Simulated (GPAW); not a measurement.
# A GW run on RbCl (Fm-3m) in GPAW, with inputs changed

Aim: change inputs of a GW run on RbCl (Fm-3m) and see what moves.

Calculated with GPAW 26.7.0; PBE and many-body steps on it, plane waves.

Most raw output is cut from this account.

The database entry behind the starting cell differs from later determinations by our own check (about 0.5 % short), so it need not match the best structure at ambient conditions.

### 1. The starting structure

It takes space group Fm-3m (No. 225, cubic). The conventional cell has a = 6.548 Å, b = 6.548 Å, c = 6.548 Å, α = 90.00°, β = 90.00°, γ = 90.00°. Rb has 6 Cl at 3.27 Å nearest. Cl has 6 Rb at 3.27 Å nearest. Farther neighbours and most contacts between anions are not listed.

Coordinates:

```xyz
2
Lattice="0.0000 3.2740 3.2740 3.2740 0.0000 3.2740 3.2740 3.2740 0.0000" Properties=species:S:1:pos:R:3 pbc="T T T"
Rb    0.0000    0.0000    0.0000
Cl    3.2740    3.2740    3.2740
```

The cell and positions come from the Crystallography Open Database and are kept as given unless a step says otherwise.

### 2. Base

This step: GPAW 26.7.0; G0W0 on PBE, plane waves, PAW.

Now the one-shot GW correction: screening in the RPA, then the self-energy of the levels asked for.

run.py

```python
import json
import numpy as np
from gpaw.mpi import world
from gpaw.response.g0w0 import G0W0

gw = G0W0('full.gpw',
    filename='gw',
    kpts=[0],
    bands=(6, 10),
    ecut=60,
    nbands=74,
    integrate_gamma='WS',
    ppa=True)
gw.calculate()
res = {mode: {k: v for k, v in r.items() if k != 'sigma_eskwn'}
       for mode, r in gw.all_results.items()}

if world.rank == 0:
    with open('result.json', 'w') as f:
        json.dump(res, f, default=lambda x: x.tolist())
```

On the command line:

```
> mpirun -n 4 gpaw python run.py
```

It took 12 s on 4 MPI ranks of Arm Neoverse V2, shared host; peak memory 1.1 GiB; 48 s of CPU time.

Numbers from this step:

| Item | Value |
| --- | --- |
| G0W0 gap on the points computed | 7.439 eV |
| least direct G0W0 gap on the computed points | 7.439 eV |
| Z at the valence top | 0.8039 |
| Z at the conduction bottom | 0.8828 |
| starting gap on the mesh | 5.051 eV |
| k of the valence top | 0, 0, 0 |
| k of the conduction bottom | 0, 0, 0 |

The gap on the mesh goes from 5.05 eV to 7.44 eV, a correction of +2.39 eV.

### 3. Fit frequency of the plasmon pole

run.py: that of step 2 with these lines changed.

```diff
@@ -9,6 +9,7 @@
     bands=(6, 10),
-    ecut=60,
-    nbands=74,
+    ecut=80,
+    nbands=114,
     integrate_gamma='WS',
-    ppa=True)
+    ppa=True,
+    E0=50.0)
 gw.calculate()
```

On the command line:

```
> mpirun -n 4 gpaw python run.py
```

It took 18 s on 4 MPI ranks; peak memory 1.1 GiB.

This step gave:

| Property | Result |
| --- | --- |
| G0W0 gap on the points computed | 7.632 eV |
| least direct G0W0 gap on the computed points | 7.632 eV |
| Z at the valence top | 0.8340 |
| Z at the conduction bottom | 0.8870 |
| starting gap on the mesh | 5.051 eV |
| k of the valence top | 0, 0, 0 |
| k of the conduction bottom | 0, 0, 0 |

Against G0W0 in GPAW (4×4×4 mesh, 74 bands, screening to 60 eV, Godby-Needs plasmon pole), the gap moves by +0.193 eV.

### 4. Response cutoff of 2 eV

run.py: that of step 3 with these lines changed.

```diff
@@ -9,7 +9,6 @@
     bands=(6, 10),
-    ecut=80,
-    nbands=114,
+    ecut=2,
+    nbands=28,
     integrate_gamma='WS',
-    ppa=True,
-    E0=50.0)
+    ppa=True)
 gw.calculate()
```

On the command line:

```
> mpirun -n 4 gpaw python run.py
```

Run time: 13 s. Hardware: 4 MPI ranks; peak memory 0.84 GiB.

The run stopped with an error after 13 s.

The program's words: ValueError: zero-size array to reduction operation maximum which has no identity

The fault put into this input: response cutoff of 2 eV.

### 5. The runs together

Times are wall times on 4 MPI ranks of Arm Neoverse V2, shared host, good to a factor of about two.

| run | mesh | bands | screening cutoff (eV) | DFT gap (eV) | gap on the mesh (eV) | direct (eV) | time |
| --- | --- | --- | --- | --- | --- | --- | --- |
| base | 4×4×4 | 74 | 60 | 5.051 | 7.439 | 7.439 | 12 s |
| fit frequency of the plasmon pole | 4×4×4 | 114 | 80 | 5.051 | 7.632 | 7.632 | 18 s |

### 6. Outcome

```json
{"base": "7.439 eV", "fit frequency of the plasmon pole": "7.632 eV", "known limits": "not at the basis limit; no spin-orbit coupling"}
```

Fit frequency of the plasmon pole: +0.193 eV against base (keys changed: ecut_chi, nbands and E0; the shift is their joint effect). Bands and cutoff are finite, so the gap is not at the basis limit. The miss can reach some tenths of an eV and take either sign; the mesh is an error of its own. These stock PAW sets were not made for GW. In the G0W0 runs levels were corrected at 1 k point alone, so a gap called «on the mesh» is the least over those, and an edge elsewhere would be missed. The many-body steps are scalar-relativistic: spin-orbit coupling is not in them.

[Paths, hosts, dates, memory and timing lines, banners, echoed tables and standing remarks are left out of the program output.]

[Logs are printed without paths, hosts, clocks, repeated set-up lines and the standing remarks that a program may print on its own settings, such as how far it seeks lower states.]

[Runs of the session that timed out or met a known fault of the program may be left out.]

[Hosts, paths, dates, database ids (printed as entryN), source tags and the programs' standing remarks are cut or masked in the printed files.]
